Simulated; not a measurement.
# Al2O3 (R-3c): H_i (bond centre, by O), q = +1, part 2 of 2

One charge state (+1) of a hydrogen interstitial in Al2O3 (R-3c), run in a cell of 80 host atoms with 1 H put in.

Plane-wave PAW DFT, PBEsol; relaxation and single points of a defect supercell at fixed charge in a uniform background.

So far: Set-up; Relaxing the atoms, PBEsol.

## Step 3: Levels and charges at this geometry

Level of this step: plane-wave PAW DFT, PBEsol; single point of a charged defect supercell on the structure relaxed with PBEsol; PAW set soft_1.

Defect states can disperse in a cell of this size, so the energy is taken again at a 2×2×2 shifted mesh, on the relaxed structure. This run also reports how far each state near the gap is spread.

The sampling is now a 2×2×2 shifted mesh.

Contents of qp1.point/input.yaml:

```yaml
crystal:
  checkpoint: "../qp1.relax.run"
  host: checkpoint
total_charge: 1
basis:
  ecutwfc: 420
  xc_grid: 2
hamiltonian:
  xc: pbesol
  pseudopotentials: { kind: paw, paw: { folder: soft_1 }, xc_functional: pbe }
kpoints:
  mp_grid: { grid: [2, 2, 2], shift: [0.5, 0.5, 0.5] }
scf:
  occupations: { method: fermi_dirac, width: 0.01 }
  max_iter: 80
output:
  forces: true
  eigenvalues: true
  charged_corrections:
    epsilon: [3.29, 3.29, 3.26]
    static_epsilon: [9.66, 9.66, 11.75]
    defect_position: [0.525524, 0.35206, 0.448988]
  eigenstates: { localisation: true }
  populations: true
  band_densities: [{ bands: [v1, v1] }, { bands: [c1, c1] }]
  write_density: true
  write_potential: true
  volumetric_format: npy
  elf: true
checkpoint:
  read: "../qp1.relax.run"
  write: "../qp1.point.run"
  compress: false
  write_wavefunctions: false
  write_every: 100000
```

Started as:

```
$ dft run input.yaml --threads 4 --pin off --max-ram 7536MiB --backend cpu --events-out ev --progress --plain --runs-dir out
```

Numbers of over 12 decimals in the logs are rounded to 6 here.

Output:

```text
[...]
crystal.checkpoint: the structure is that of <dir>, a `relax` run, at its step 14: its result, under pbesol at a charge of 1 e; 81 atoms read, 0 with a starting moment; crystal.structure_sha256 for this input is
[...]
Crystal: 81 atoms, lattice volume = 684.717 Å³
Basis set: ecut = 420 eV, 13355 PW (Γ), exchange–correlation on 144×144×144 points (8 copies of the dense FFT grid, shifted against one another)
Bands: 273, of which v1, the nominal top of the filled ones, is band 192 counted from 1 (191 counted from 0)
Symmetry: 1 space group operations
[...]
k-points: 4 of 8 (time reversal used)
[...]
iter 1 solved again at ethr=1.86e-7 eV; its pass at ethr=3.10e-3 eV (dr2=7.14e-4 eV) is discarded
[...]
SCF iter   6: F=-43855.932963 eV  HF=-43855.932963 eV  |F-HF|=2.84e-9  |Δ(HF+E_count)|=   7.03e-8  Δρ=1.09e-6  dr2=6.66e-9  ethr=2.60e-11  ⟨swp⟩=6.5  Hψ=6058  notcnv=0
SCF 1 converged in 6 iterations: F = -43855.932963 eV  dr2 = 6.66e-9
[...]
SCF converged after 6 iterations
Free energy (F): -43855.932963 eV
[...]
Internal energy: -43855.932963 eV  (E = F + TS)
E sigma→0 (E₀):  -43855.932963 eV
Fermi energy:    10.642842 eV
[...]
--- Forces (eV/Å), atoms counted from 1 ---
  atom   1  Al    -0.00078539     0.00008901     0.00265488
  atom   2  Al    -0.00073438     0.00052907    -0.00360166
  [... 13 atoms left out ...]
  atom  16  O      0.00062126     0.00555783    -0.00025556
  [... 1 atom left out ...]
  atom  18  O     -0.00480115     0.00759538     0.00011773
  [... 1 atom left out ...]
  atom  20  O     -0.01192439     0.00338492     0.00235319
  [... 5 atoms left out ...]
  atom  26  O      0.00447697     0.00760760     0.00397135
  [... 14 atoms left out ...]
  atom  41  Al     0.00590405    -0.00130209     0.00525655
  [... 5 atoms left out ...]
  atom  47  O     -0.00248315    -0.00884260     0.00059027
  [... 1 atom left out ...]
  atom  49  O      0.01087402    -0.00193919    -0.01799774
  [... 3 atoms left out ...]
  atom  53  Al     0.00212978    -0.00219025     0.00537182
  [... 27 atoms left out ...]
  atom  81  H     -0.01128377     0.00046366     0.00731905
  max |Σ_I F_I| component: 3.40e-6 eV/Å
[...]
F Makov-Payne    = n/a  (the rows are of the electrons' constant alone; dft place-levels tells what screens the charge)
[...]
--- Band table (eV) ---
[...]
[... further k-points left out ...]
--- Löwdin populations: 81 sites ---
  site symbol       q [e]
     0     Al      1.7306
     1     Al      1.7494
  [... 13 atoms left out ...]
    15      O      6.7664
  [... 1 atom left out ...]
    17      O      6.7672
  [... 1 atom left out ...]
    19      O      6.7695
  [... 5 atoms left out ...]
    25      O      6.7719
  [... 14 atoms left out ...]
    40     Al      1.7384
  [... 5 atoms left out ...]
    46      O      6.7702
  [... 1 atom left out ...]
    48      O      6.6374
  [... 3 atoms left out ...]
    52     Al      1.7224
  [... 27 atoms left out ...]
    80      H      0.6229
  spilling = 0.007819 (of n_electrons = 384.000000)
--- Band densities, each state counted as filled ---
  window                                       electrons  max residual (eV)  cut levels
  bands: [v1, v1]                               2.000000             3.4e-9           0
  bands: [c1, c1]                               2.000000             6.8e-5           0
```

It took 31 s on 4 threads of Intel Xeon 6975P-C (Granite Rapids), shared host; peak memory 3.5 GiB; 1.9 min of CPU time.

Under PBEsol at a 2×2×2 shifted mesh the largest force component on this structure is 0.02 eV/Å.

From eigenstates.tsv, first k-point; energies on the run's zero. The participation number counts the atoms that a state is spread over, of 81; bands count from 0.

```csv
spin,band,energy (eV),occupation,participation,largest share on,share
both,186,7.273,2.00,39.4,O56,0.06
both,187,7.287,2.00,33.5,O40,0.07
both,188,7.304,2.00,41.9,O75,0.05
both,189,7.323,2.00,37.2,O67,0.06
both,190,7.475,2.00,49.0,O70,0.03
both,191,7.488,2.00,49.1,O68,0.03
both,192,13.795,0.00,78.6,H81,0.02
both,193,15.263,0.00,72.1,H81,0.04
both,194,16.012,0.00,17.9,H81,0.19
both,195,16.361,0.00,68.1,Al54,0.03
both,196,16.473,0.00,69.6,Al54,0.03
```

Under PBEsol at the first k-point of a 2×2×2 shifted mesh, the highest filled state is spread over 49 of 81 atoms, and the lowest empty one, 6.31 eV above it, is spread over 79 of 81 atoms.

Löwdin populations of the atoms near the centre, and their excess over far atoms of the same element, which can also hold differences between inequivalent host sites (the log counts sites from 0):

```csv
atom,distance from the centre (Å),electrons,excess
O49,0.84,6.637,-0.132
Al2,1.09,1.749,0.013
H81,1.29,0.623,-
O18,2.13,6.767,-0.002
O20,2.21,6.769,0.000
O47,2.22,6.770,0.001
O26,2.24,6.772,0.003
Al53,2.29,1.722,-0.014
```

Smooth density of the highest filled band in the bc plane at fractional x = 0.526, through the centre, with atoms of O and Al and H within 0.45 Å of it.

Ten steps, logarithmic in the rise over the least value, from '0' (0.000 Å⁻³) to '9' (0.059 Å⁻³), each cell a mean:
```
00011000023310000111000133210
00000000002210000000000012210
11000000000110122100000001110
13310000010000245420002332000
13552001243100136752003575310
02575200267510015874101589620
01366410137730013686310169720
10134310014763112455310148863
20011100002453100122100014664
20000000000122100000012101233
00000001110000000000013321000
00010000110000000110001232100
00001000001100000011000123200
00000000000100000001100012210
11100000000000222100000000100
23421000121001245420002332101
24663101355310146752013576310
03686300268620015774101599620
01477420037851014686300169830
11245420015774212455310148973
20011100002454211233100024664
20000001110122110000012211233
00000112222100001100013331011
00111111233200001111001343100
```
Columns run along b (10.3 Å), rows up along c (10.3 Å). Atoms in or near the plane, at fractional coordinates: O at (0.12, 0.28), O at (0.12, 0.77), O at (0.63, 0.28), O at (0.62, 0.78), Al at (0.07, 0.08), O at (0.38, 0.22), Al at (0.07, 0.58), O at (0.37, 0.71), Al at (0.57, 0.07), O at (0.87, 0.22), Al at (0.58, 0.57), O at (0.87, 0.72), H at (0.37, 0.53).

Smooth density of the lowest empty band in the bc plane at fractional x = 0.526, through the centre, with atoms of O and Al and H within 0.45 Å of it.

Ten steps, logarithmic in the rise over the least value, from '0' (0.03 × 1e-2 Å⁻³) to '9' (6.83 × 1e-2 Å⁻³), each cell a mean:
```
33333332210123333322221101233
33333334432233332222222211234
32233334455444311222222223343
10113443445654200012321012343
12441343123555314412321121233
22675132155334414651231366413
32366223269962431452132168742
33322124338984243110023226751
33344323444553243321122211221
44345542256654454323211122113
44445652126887665423310001233
44445553242688766533321000233
33334555322257765543322100233
33333344432245655433222211233
22223333444444443333222222333
10012332223444211123321012333
02431231033233214521220131132
11454122168622204651221366312
21244122148861221342122168731
22211012214662133211122125641
22222112321121233332122210211
33222211122212333223211111112
34322320001223343223310001223
34333321000133333322220001233
```
Columns run along b (10.3 Å), rows up along c (10.3 Å). Atoms in or near the plane, at fractional coordinates: O at (0.12, 0.28), O at (0.12, 0.77), O at (0.63, 0.28), O at (0.62, 0.78), Al at (0.07, 0.08), O at (0.38, 0.22), Al at (0.07, 0.58), O at (0.37, 0.71), Al at (0.57, 0.07), O at (0.87, 0.22), Al at (0.58, 0.57), O at (0.87, 0.72), H at (0.37, 0.53).

Valence density in the bc plane at fractional x = 0.526, through the centre, with atoms of O and Al and H within 0.45 Å of it. It is the smooth field of the valence electrons, not physical close to the nuclei.

Values in e/Å³, 13 rows by 16 columns, each cell a mean:
```
0.1 0.1 0.2 0.2 0.3 0.6 0.4 0.1 0.1 0.1 0.2 0.2 0.3 0.6 0.4 0.1
0.3 0.2 0.1 0.1 0.1 0.2 0.2 0.2 0.3 0.2 0.1 0.1 0.2 0.2 0.2 0.2
0.8 2.2 1.0 0.2 0.5 1.2 0.6 0.2 0.8 2.1 0.9 0.2 0.6 1.9 0.9 0.2
0.4 1.8 2.1 0.5 0.5 3.9 5.0 0.8 0.3 1.7 1.9 0.4 0.5 3.9 5.3 0.9
0.2 0.2 0.4 0.3 0.2 0.6 2.1 1.1 0.2 0.2 0.4 0.3 0.2 0.4 1.5 0.9
0.1 0.1 0.1 0.2 0.4 0.5 0.4 0.2 0.2 0.1 0.1 0.2 0.4 0.3 0.1 0.1
0.1 0.1 0.2 0.2 0.4 1.0 0.6 0.1 0.1 0.1 0.2 0.2 0.5 0.8 0.3 0.1
0.1 0.1 0.1 0.1 0.1 0.3 0.4 0.2 0.1 0.1 0.1 0.1 0.2 0.3 0.3 0.1
0.6 0.8 0.3 0.1 0.3 0.5 0.3 0.2 0.5 0.8 0.3 0.1 0.3 0.5 0.3 0.2
0.6 2.6 1.9 0.3 0.6 3.6 3.0 0.4 0.6 2.5 1.8 0.3 0.7 3.7 3.1 0.4
0.3 0.6 1.0 0.4 0.2 1.8 4.5 1.4 0.3 0.6 1.0 0.4 0.2 1.7 4.3 1.3
0.2 0.1 0.2 0.2 0.2 0.2 0.3 0.4 0.2 0.1 0.2 0.2 0.2 0.2 0.3 0.4
0.1 0.2 0.2 0.3 0.6 0.6 0.2 0.1 0.1 0.1 0.2 0.3 0.6 0.6 0.2 0.1
```
Columns run along b (10.3 Å), rows up along c (10.3 Å). Atoms in or near the plane, at fractional coordinates: O at (0.12, 0.28), O at (0.12, 0.77), O at (0.63, 0.28), O at (0.62, 0.78), Al at (0.07, 0.08), O at (0.38, 0.22), Al at (0.07, 0.58), O at (0.37, 0.71), Al at (0.57, 0.07), O at (0.87, 0.22), Al at (0.58, 0.57), O at (0.87, 0.72), H at (0.37, 0.53).

From the caveats of place-levels on the PBEsol run of this state at a 2×2×2 shifted mesh, each cut to its opening words:

- charge +1: it parts from the run at its places by a charge that spreads by about 2.7 Å along one vector (1.4 Å or more is wide), by its potential at epsilon [3.29, 3.29, [...]
- charge +1: its displacements don't fall off away from the defect: farther atoms stand 0.012 Å off the host's places

## Step 4: What came out

```yaml
charge: +1
total_moment: none, the run has no spin polarisation
energy_gained_in_the_first_finished_relaxation_of_this_state_as_set_up: 12.52 eV, from the start as set up
largest_displacement_from_the_places_given_at_the_start: 1.29 Å
neighbours_of_h81: O 1.02, O 1.67, Al 2.02, Al 2.12, O 2.17, O 2.28, Al 2.33 Å
highest_filled_state_at_the_first_k_point: spread over 49 of 81 atoms
lowest_empty_state_at_the_first_k_point: 6.31 eV above it, spread over 79 of 81 atoms
```

At charge +1 the cell relaxes by 12.52 eV from its start (a figure that depends in part on that start) in its first finished relaxation; after the last one (PBEsol) atoms stand up to 1.29 Å from the places given at the start; at the first k-point the highest filled state is spread over 49 of 81 atoms and the lowest empty one lies 6.31 eV above it. place-levels (PBEsol) holds charge +1 at 0 μB, and puts (+1/0) at 4.81 eV (no change of the lowest state) above the valence top, with a gap of 6.04 eV. The energy fell by 12.523 eV from the randomly displaced start; against the sites as typed, H81 ends farthest off, by 1.29 Å, once the mean shift is taken out. H81 ends 1.29 Å from where it was put, so the defect's name tells the start alone. Against a neutral run at the same places, place-levels reads the difference in charge as wide (2.68 Å where it is widest against the cell, wide from 1.36 Å); the carrier so read can be that of either run. Keep in mind: PBEsol makes the gap too small and tends to spread out bound carriers.

[Logs are printed without paths, hosts, clocks, repeated set-up lines and the standing remarks that a program may print on its own settings, such as how far it seeks lower states.]

[Hosts, paths, dates, database ids (printed as entryN), source tags and the programs' standing remarks are cut or masked in the printed files.]

[A defect's name tells the site on which it was built; relaxed atoms can leave that site.]

[For some hosts the program warned that the k-mesh of the response run may be too coarse for force constants and the static dielectric constant; such warnings are not shown here.]
